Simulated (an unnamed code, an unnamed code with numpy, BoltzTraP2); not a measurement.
# TlBiTe2: hole mobility, acoustic against temperature, fitted and tested on a withheld row

The database entry behind the starting cell has ideal inner coordinates that were not refined, so it need not match the best structure at ambient conditions.

System: TlBiTe2, 1 Tl, 1 Bi and 2 Te in the cell, space group R-3m. Cell as run: a = 8.137, b = 8.137, c = 8.137 Å, angles 32.3, 32.3, 32.3°, 4 atoms. From the study “TlBiTe2: polar coupling, polarons and model mobilities”.

Method: DFT PBEsol, scalar-relativistic, plane waves, PAW (unnamed code). Settings shared by all rows: cutoff 420 eV. The relaxation-time mobilities include in-scattering, computed again from the inputs after a first pass without it. The continuum model cannot tell whether a carrier traps itself on a few atoms, as holes do in many halides and oxides. Two models stand side by side: the polaron model dresses the carrier and counts polar modes alone, while the relaxation-time model keeps the bare mass and adds acoustic and impurity scattering, so their mobilities need not agree. Hellwarth's formula also reads low where kT is well under the phonon energy, by about 3kT/2ħω. These are closed-form models on parabolic, isotropic bands, good for trends.

Models at n = N_ionised = 1e16 cm^-3; no intervalley or optical deformation scattering.

Computed values, one withheld:

| temperature (K) | hole mobility, acoustic (cm²/Vs) |
| --- | --- |
| 100 | 185000 |
| 150 | 101000 |
| 200 | 65300 |
| 300 | 35600 |
| 400 | ? |
| 500 | 16500 |
| 700 | 9980 |

**Question.** Fit the rows given and predict the hole mobility, acoustic at temperature = 400 K.

**Law.** Phonon-limited mobilities often follow a power of the temperature over a limited range, a straight line of ln μ against ln T. Only rows from 200 K up are used. In symbols, ln μ = c0 + c1 ln T, with hole mobility, acoustic in cm²/Vs.

**Fit.** Least squares on 4 rows: the means are 5.94195 for ln T and 10.1216 for ln μ; the sums about the means are Sxx = 0.916402 and Sxy = -1.37482. So c1 = Sxy/Sxx = -1.5002 and c0 = 10.1216 − c1 × 5.94195 = 19.036.

| temperature (K) | ln T | ln μ | computed | fit | computed − fit |
| --- | --- | --- | --- | --- | --- |
| 200 | 5.2983 | 11.0867 | 65300 | 65348.5 | -48.5 |
| 300 | 5.7038 | 10.4801 | 35600 | 35566.5 | 33.5 |
| 500 | 6.2146 | 9.7111 | 16500 | 16528.8 | -28.8 |
| 700 | 6.5511 | 9.2083 | 9980 | 9977.0 | 3.0 |

The exponent is c1 = -1.5, so μ goes as T^-1.5 over this range. This recovers the T^(−3/2) law that the deformation-potential formula has built in.

**Prediction.** At temperature = 400 K, ln T = 5.9915, the fit gives ln μ = 10.0476, so the law predicts 23099.2 cm²/Vs. The computed value is 23100 cm²/Vs, 0.8 above the prediction (under 0.1 % of it). The row lies between fitted rows, so this is an interpolation.

Wall times in the study that this comes from, which may hold more runs than are used here (PBEsol, TlBiTe2, 4 atoms), all on 2 threads of AMD EPYC 7R43 (Zen 3), shared host:

| program | run | k-mesh | cutoff | dense mesh | runs | wall time |
| --- | --- | --- | --- | --- | --- | --- |
| unnamed code | SCF | 6×6×6 | 420 eV | – | 1 | 3.3 s |
| unnamed code | relaxation of atoms | 9×9×9 | 420 eV | – | 1 | 38 s |
| unnamed code | SCF | 9×9×9 | 420 eV | – | 1 | 7.7 s |
| unnamed code | SCF, dense-mesh levels and bands, from a saved state | 9×9×9 | 420 eV | 18×18×18 | 1 | 52 s |
| unnamed code | SCF and states at listed k-points, from a saved state | 9×9×9 | 420 eV | – | 3 | 9.5 to 26 s each |
| BoltzTraP2 | BoltzTraP2 interpolation and integration | – | – | 18×18×18 | 1 | 5.4 s |
| unnamed code | relaxation of atoms and states at listed k-points | 9×9×9 | 420 eV | – | 6 | 27 to 64 s each |
| unnamed code | DFPT phonons | 9×9×9 | 420 eV | – | 1 | 14 min |

[Hosts, paths, dates, database ids (printed as entryN), source tags and the programs' standing remarks are cut or masked in the printed files.]
